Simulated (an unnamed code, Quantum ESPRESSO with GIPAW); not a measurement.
**Shieldings and field gradients in K2LiAlH6**

Aim: the magnetic shielding tensor of every site in K2LiAlH6 and the field gradients at its nuclei.

Calculated with Quantum ESPRESSO with GIPAW 8.0dev (patched build); DFT, PBEsol, plane-wave PAW (pslibrary 1.0.0 recipes), scalar-relativistic, GIPAW; a patched development version of the program.

## Step 1: Set-up

The structure is cubic, space group Fm-3m (No. 225). The conventional cell has a = 7.761 Å, b = 7.761 Å, c = 7.761 Å, α = 90.00°, β = 90.00°, γ = 90.00°. K has 12 H at 2.75 Å nearest. Nearest to Al lie 6 H at 1.79 Å. Li has 6 H at 2.09 Å nearest. Nearest to H lie 1 Al at 1.79 Å and 1 Li at 2.09 Å and 4 H at 2.53 Å and 4 K at 2.75 Å. Farther neighbours are not listed.

The cell is a computed entry of the Materials Project; it need not be the form that is stable at ambient conditions.

This structure had its atoms relaxed beforehand (DFT, PBEsol, plane-wave PAW, default files (PAW set soft_2), scalar-relativistic, the unnamed code), starting from the database entry, since shieldings follow bond lengths closely.

## Step 2: The SCF step

The shielding is a linear response of the occupied states, which this run provides. It is converged far beyond what an energy needs, since the response uses the wavefunctions themselves. No empty states are asked for: the response is solved without them. The mesh has a spacing of 0.36 Å⁻¹ at most. The PAW files were made with ld1.x from the pslibrary 1.0.0 recipes, with GIPAW reconstruction switched on.

Input file scf.in:

```
&control
  calculation = 'scf'
  prefix = 'x'
  outdir = './tmp/'
  pseudo_dir = './'
/
&system
  ibrav = 0
  nat = 10
  ntyp = 4
  ecutwfc = 55
  ecutrho = 330
  nbnd = 15
/
&electrons
  conv_thr = 1.0d-10
  mixing_beta = 0.7
  electron_maxstep = 100
/
ATOMIC_SPECIES
  K 39.098 K.pbesol-spn-kjpaw_psl.1.0.0-gipaw.UPF
  Al 26.982 Al.pbesol-n-kjpaw_psl.1.0.0-gipaw.UPF
  Li 6.940 Li.pbesol-sl-kjpaw_psl.1.0.0-gipaw.UPF
  H 1.008 H.pbesol-kjpaw_psl.1.0.0-gipaw.UPF
CELL_PARAMETERS angstrom
  0.00000000 3.88034953 3.88034953
  3.88034953 0.00000000 3.88034953
  3.88034953 3.88034953 0.00000000
ATOMIC_POSITIONS crystal
  K 0.25000000 0.25000000 0.25000000
  K 0.75000000 0.75000000 0.75000000
  Al 0.00000000 0.00000000 -0.00000000
  Li 0.50000000 0.50000000 0.50000000
  H 0.76970736 0.76970736 0.23029264
  H 0.23029264 0.23029264 0.76970736
  H 0.23029264 0.76970736 0.23029264
  H 0.23029264 0.76970736 0.76970736
  H 0.76970736 0.23029264 0.76970736
  H 0.76970736 0.23029264 0.23029264
K_POINTS automatic
  4 4 4 0 0 0
```

Command:

```bash
mpirun -np 4 pw.x -nk 4 -in scf.in > scf.out
```

Log:

```text
using ibrav=0 with symmetry is DISCOURAGED, use correct ibrav instead

     bravais-lattice index     =            0
     lattice parameter (alat)  =      10.3701  a.u.
     unit-cell volume          =     788.5680 (a.u.)^3
     number of atoms/cell      =           10
     number of atomic types    =            4
     number of electrons       =        30.00
     number of Kohn-Sham states=           15
     kinetic-energy cutoff     =      55.0000  Ry
     charge density cutoff     =     330.0000  Ry
     scf convergence threshold =      1.0E-10
     mixing beta               =       0.7000
     number of iterations used =            8  plain     mixing
     Exchange-correlation= SLA-PW-PSX-PSC
                           (   1   4  10   8   0   0   0)
[...]
K                 9.00    39.09800     K ( 1.00)
     Al                3.00    26.98200     Al( 1.00)
     Li                3.00     6.94000     Li( 1.00)
     H                 1.00     1.00800     H ( 1.00)

     48 Sym. Ops., with inversion, found
[...]
number of k points=     8
[...]
Dense  grid:    79663 G-vectors     FFT dimensions: (  60,  60,  60)

     Smooth grid:    43599 G-vectors     FFT dimensions: (  50,  50,  50)

     Initial potential from superposition of free atoms

     starting charge      29.9558, renormalised to      30.0000
     Starting wfcs are   31 randomized atomic wfcs

     Self-consistent Calculation

     iteration #  1     ecut=    55.00 Ry     beta= 0.70
     Davidson diagonalization with overlap
     ethr =  1.00E-02,  avg # of iterations =  2.0

     total energy              =    -283.22073641 Ry
     estimated scf accuracy    <       0.42184274 Ry

     iteration #  2     ecut=    55.00 Ry     beta= 0.70
     Davidson diagonalization with overlap
     ethr =  1.41E-03,  avg # of iterations =  2.5

     total energy              =    -283.28949834 Ry
     estimated scf accuracy    <       0.00610572 Ry

     iteration #  3     ecut=    55.00 Ry     beta= 0.70
     Davidson diagonalization with overlap
     ethr =  2.04E-05,  avg # of iterations =  5.6

     total energy              =    -283.29764793 Ry
     estimated scf accuracy    <       0.00084086 Ry

[...]
total energy              =    -283.29778585 Ry
[...]
iteration #  8     ecut=    55.00 Ry     beta= 0.70
     Davidson diagonalization with overlap
     ethr =  6.89E-11,  avg # of iterations =  2.5

     total energy              =    -283.29778586 Ry
     estimated scf accuracy    <          1.7E-09 Ry

     iteration #  9     ecut=    55.00 Ry     beta= 0.70
     Davidson diagonalization with overlap
     ethr =  5.54E-12,  avg # of iterations =  2.6

     End of self-consistent calculation
     [one-electron energies left out]

!    total energy              =    -283.29778586 Ry
     total all-electron energy =     -2912.026662 Ry
     estimated scf accuracy    <          1.3E-11 Ry

     The total energy is the sum of the following terms:
     one-electron contribution =     -47.18885637 Ry
     hartree contribution      =      31.52940626 Ry
     xc contribution           =     -32.61483366 Ry
     ewald contribution        =     -93.63974413 Ry
     one-center paw contrib.   =    -141.38375796 Ry

     convergence has been achieved in   9 iterations
[...]
JOB DONE.
```

Elapsed: 16 s, on 4 MPI ranks of Arm Neoverse V1, shared host; peak memory 0.7 GiB; 66 s of CPU time.

It converged in 9 cycles to an estimated accuracy of 1e-11 Ry, on 8 irreducible k-points.

## Step 3: GIPAW: job nmr

The job finds the current that a weak uniform field induces (applied as a long wave, q_gipaw) and the field that this current makes at each nucleus. On atoms with p or d valence electrons much of the paramagnetic part arises close to the nucleus, where the PAW partial waves rebuild the true states. pawproj makes the reconstruction use the PAW data sets' own projectors.

Input file nmr.in:

```
&inputgipaw
  job = 'nmr'
  prefix = 'x'
  tmp_dir = './tmp/'
  restart_mode = 'from_scratch'
  verbosity = 'low'
  q_gipaw = 0.01
  spline_ps = .true.
  conv_threshold = 1.0d-14
  use_nmr_macroscopic_shape = .false.
  pawproj(1) = .true.
  pawproj(2) = .true.
  pawproj(3) = .true.
  pawproj(4) = .true.
/
```

Command:

```bash
mpirun -np 4 gipaw.x -in nmr.in > nmr.out
```

Log:

```text
[banner, memory and clock lines left out]
[a note of our patched build left out]

     Parallelizing q-star over 1 images

     IMPORTANT: XC functional enforced from input :
     Exchange-correlation= PBESOL
                           (   1   4  10   8   0   0   0)
     Any further DFT definition will be discarded
     Please, verify this is what you really want

[...]
projs nearly linearly dependent: l=0  n1,n2= 1, 2  s=  0.99583929
[...]
projs nearly linearly dependent: l=0  n1,n2= 1, 2  s=  0.99970544
[...]
alpha_pv=     89.3207 eV

     spline_ps is .false., expect some extrapolation errors

     q-space interpolation up to    66.00 Rydberg

     GIPAW job: nmr
     NMR macroscopic correction: no
[...]
Computing the magnetic susceptibility     isolve=0    ethr=  0.1000E-13
     Starting from scratch
     k-point #    1 of     8      pool #  1    cpu time:       1.6
[...]
End of magnetic susceptibility calculation

     f-sum rule (1st term):
           -30.1652         -0.0000         -0.0000
            -0.0000        -30.1652         -0.0000
            -0.0000         -0.0000        -30.1652

     f-sum rule (2nd term):
            -0.1741         -0.0000         -0.0000
             0.0000         -0.1741         -0.0000
            -0.0000          0.0000         -0.1741

     f-sum rule (should be   -30.3210):
           -30.3393         -0.0000         -0.0000
            -0.0000        -30.3393         -0.0000
            -0.0000         -0.0000        -30.3393

[... susceptibilities left out ...]
     Contributions to the NMR chemical shifts: -------------------------------

     Macroscopic shape contribution in ppm:                    0.00
             0.0000          0.0000          0.0000
             0.0000          0.0000          0.0000
             0.0000          0.0000          0.0000

     Core contribution in ppm:

     Atom  1  K   pos: (  0.353553  0.353553  0.353553)  core sigma:        1192.38
     Atom  2  K   pos: (  1.060660  1.060660  1.060660)  core sigma:        1192.38
     Atom  3  Al  pos: (  0.000000  0.000000  0.000000)  core sigma:         765.91
     Atom  4  Li  pos: (  0.707107  0.707107  0.707107)  core sigma:           0.00
     Atom  5  H   pos: (  0.707107  0.707107  1.088531)  core sigma:           0.00
     Atom  6  H   pos: (  0.707107  0.707107  0.325683)  core sigma:           0.00
     Atom  7  H   pos: (  0.707107  0.325683  0.707107)  core sigma:           0.00
     Atom  8  H   pos: (  1.088531  0.707107  0.707107)  core sigma:           0.00
     Atom  9  H   pos: (  0.707107  1.088531  0.707107)  core sigma:           0.00
     Atom 10  H   pos: (  0.325683  0.707107  0.707107)  core sigma:           0.00

     Bare contribution in ppm:

     Atom  1  K   pos: (  0.353553  0.353553  0.353553)  bare sigma:         118.83
[...]
Atom  2  K   pos: (  1.060660  1.060660  1.060660)  bare sigma:         118.83
[...]
Atom  3  Al  pos: (  0.000000  0.000000  0.000000)  bare sigma:         -14.86
[...]
Atom  4  Li  pos: (  0.707107  0.707107  0.707107)  bare sigma:          16.93
[...]
Atom  5  H   pos: (  0.707107  0.707107  1.088531)  bare sigma:          19.03
[...]
Atom  6  H   pos: (  0.707107  0.707107  0.325683)  bare sigma:          19.03
[...]
Atom  7  H   pos: (  0.707107  0.325683  0.707107)  bare sigma:          19.03
[...]
Atom  8  H   pos: (  1.088531  0.707107  0.707107)  bare sigma:          19.03
[...]
Atom  9  H   pos: (  0.707107  1.088531  0.707107)  bare sigma:          19.03
[...]
Atom 10  H   pos: (  0.325683  0.707107  0.707107)  bare sigma:          19.03
[...]
Diamagnetic contribution in ppm:

     Atom  1  K   pos: (  0.353553  0.353553  0.353553)  dia sigma:          -3.52
[...]
Atom  2  K   pos: (  1.060660  1.060660  1.060660)  dia sigma:          -3.52
[...]
Atom  3  Al  pos: (  0.000000  0.000000  0.000000)  dia sigma:           2.23
[...]
Atom  4  Li  pos: (  0.707107  0.707107  0.707107)  dia sigma:          70.15
[...]
Atom  5  H   pos: (  0.707107  0.707107  1.088531)  dia sigma:           0.95
[...]
Atom  6  H   pos: (  0.707107  0.707107  0.325683)  dia sigma:           0.95
[...]
Atom  7  H   pos: (  0.707107  0.325683  0.707107)  dia sigma:           0.95
[...]
Atom  8  H   pos: (  1.088531  0.707107  0.707107)  dia sigma:           0.95
[...]
Atom  9  H   pos: (  0.707107  1.088531  0.707107)  dia sigma:           0.95
[...]
Atom 10  H   pos: (  0.325683  0.707107  0.707107)  dia sigma:           0.95
[...]
Paramagnetic contribution in ppm:

     Atom  1  K   pos: (  0.353553  0.353553  0.353553)  para sigma:        -238.55
[...]
Atom  2  K   pos: (  1.060660  1.060660  1.060660)  para sigma:        -238.55
[...]
Atom  3  Al  pos: (  0.000000  0.000000  0.000000)  para sigma:        -190.41
[...]
Atom  4  Li  pos: (  0.707107  0.707107  0.707107)  para sigma:          -1.70
[...]
Atom  5  H   pos: (  0.707107  0.707107  1.088531)  para sigma:           0.00
[...]
Atom  6  H   pos: (  0.707107  0.707107  0.325683)  para sigma:           0.00
[...]
Atom  7  H   pos: (  0.707107  0.325683  0.707107)  para sigma:           0.00
[...]
Atom  8  H   pos: (  1.088531  0.707107  0.707107)  para sigma:           0.00
[...]
Atom  9  H   pos: (  0.707107  1.088531  0.707107)  para sigma:           0.00
[...]
Atom 10  H   pos: (  0.325683  0.707107  0.707107)  para sigma:           0.00
[...]
Paramagnetic US occ-occ contribution in ppm:

     Atom  1  K   pos: (  0.353553  0.353553  0.353553)  para_oo sigma:          -0.07
[...]
Atom  2  K   pos: (  1.060660  1.060660  1.060660)  para_oo sigma:          -0.07
[...]
Atom  3  Al  pos: (  0.000000  0.000000  0.000000)  para_oo sigma:           0.10
[...]
Atom  4  Li  pos: (  0.707107  0.707107  0.707107)  para_oo sigma:           0.00
[...]
Atom  5  H   pos: (  0.707107  0.707107  1.088531)  para_oo sigma:           0.00
[...]
Atom  6  H   pos: (  0.707107  0.707107  0.325683)  para_oo sigma:           0.00
[...]
Atom  7  H   pos: (  0.707107  0.325683  0.707107)  para_oo sigma:           0.00
[...]
Atom  8  H   pos: (  1.088531  0.707107  0.707107)  para_oo sigma:           0.00
[...]
Atom  9  H   pos: (  0.707107  1.088531  0.707107)  para_oo sigma:           0.00
[...]
Atom 10  H   pos: (  0.325683  0.707107  0.707107)  para_oo sigma:           0.00
[...]
Paramagnetic US L_R Q_R contribution in ppm:

     Atom  1  K   pos: (  0.353553  0.353553  0.353553)  para_lq sigma:         109.28
[...]
Atom  2  K   pos: (  1.060660  1.060660  1.060660)  para_lq sigma:         109.28
[...]
Atom  3  Al  pos: (  0.000000  0.000000  0.000000)  para_lq sigma:           6.84
[...]
Atom  4  Li  pos: (  0.707107  0.707107  0.707107)  para_lq sigma:          -0.11
[...]
Atom  5  H   pos: (  0.707107  0.707107  1.088531)  para_lq sigma:           0.00
[...]
Atom  6  H   pos: (  0.707107  0.707107  0.325683)  para_lq sigma:           0.00
[...]
Atom  7  H   pos: (  0.707107  0.325683  0.707107)  para_lq sigma:           0.00
[...]
Atom  8  H   pos: (  1.088531  0.707107  0.707107)  para_lq sigma:           0.00
[...]
Atom  9  H   pos: (  0.707107  1.088531  0.707107)  para_lq sigma:           0.00
[...]
Atom 10  H   pos: (  0.325683  0.707107  0.707107)  para_lq sigma:           0.00
[...]
Total NMR chemical shifts in ppm: ---------------------------------------
     (adopting the Simpson convention for anisotropy and asymmetry)-----------

     Atom  1  K   pos: (  0.353553  0.353553  0.353553)  Total sigma:        1178.35
          1178.3486         -0.0000         -0.0000
            -0.0000       1178.3486         -0.0000
            -0.0000         -0.0000       1178.3486

     K       1    anisotropy:     -0.00    eta:    0.0000
[...]
Atom  2  K   pos: (  1.060660  1.060660  1.060660)  Total sigma:        1178.35
[... its tensor is left out ...]
     Atom  3  Al  pos: (  0.000000  0.000000  0.000000)  Total sigma:         569.81
           569.8145         -0.0000         -0.0000
            -0.0000        569.8145          0.0000
             0.0000         -0.0000        569.8145

     Al      3    anisotropy:      0.00    eta:    0.0000
[...]
Atom  4  Li  pos: (  0.707107  0.707107  0.707107)  Total sigma:          85.27
            85.2666          0.0000         -0.0000
             0.0000         85.2666          0.0000
             0.0000          0.0000         85.2666

     Li      4    anisotropy:     -0.00    eta:    0.0000
[...]
Atom  5  H   pos: (  0.707107  0.707107  1.088531)  Total sigma:          19.98
            20.6594         -0.0000         -0.0000
             0.0000         20.6594         -0.0000
            -0.0000         -0.0000         18.6362

     H       5    anisotropy:     -2.02    eta:    0.0000
[...]
Atom  6  H   pos: (  0.707107  0.707107  0.325683)  Total sigma:          19.98
[... its tensor is left out ...]
     Atom  7  H   pos: (  0.707107  0.325683  0.707107)  Total sigma:          19.98
[... its tensor is left out ...]
     Atom  8  H   pos: (  1.088531  0.707107  0.707107)  Total sigma:          19.98
[... its tensor is left out ...]
     Atom  9  H   pos: (  0.707107  1.088531  0.707107)  Total sigma:          19.98
[... its tensor is left out ...]
     Atom 10  H   pos: (  0.325683  0.707107  0.707107)  Total sigma:          19.98
[... its tensor is left out ...]
```

Run time: 2.2 min. Hardware: 4 MPI ranks; peak memory 0.46 GiB.

The f-sum rule is met to 0.018 of 30.3 (0.06 %). Converged shieldings require that this miss be small, but a small miss does not prove them.

From the symmetric part of each tensor, with principal values σ11 ≤ σ22 ≤ σ33: σ_iso is their mean, the span is σ33 − σ11 and the skew 3(σ_iso − σ22)/span. (gipaw.x prints an anisotropy in another convention.)

```csv
site,atom no.,atoms in cell,σ_iso (ppm),span (ppm),skew
K,1,2,1178.3,0.0,-
Al,3,1,569.8,0.0,-
Li,4,1,85.27,0.00,-
H,5,6,19.98,2.02,-1.00
```

The macroscopic shape term is switched off. For a spherical sample the valence susceptibility of this run would add about 6 ppm to every site, a rough estimate, since the susceptibility converges slowly and lacks part of the PAW terms. Differences within the crystal don't depend on it, but shieldings of different compounds can't be compared to better than a few ppm without it.

K, Al and Li sit on cubic site symmetry, where the tensor must be isotropic. An axis of order three or more runs through H, so two principal values coincide and the skew is ±1. In this run the largest span is that of H (site symmetry 4mm), with principal values 18.64, 20.66 and 20.66 ppm.

(Continued in part 2 of 2.)

[Banner, clock, file and message-heading lines were taken out of the pw.x and gipaw.x logs.]

[Logs are printed without paths, hosts, clocks, repeated set-up lines and the standing remarks that a program may print on its own settings, such as how far it seeks lower states.]

[Hosts, paths, dates, database ids (printed as entryN), source tags and the programs' standing remarks are cut or masked in the printed files.]

[Where no reference line passes its bar on scatter, no shift is given, so a measured shift of this compound may stand uncompared.]
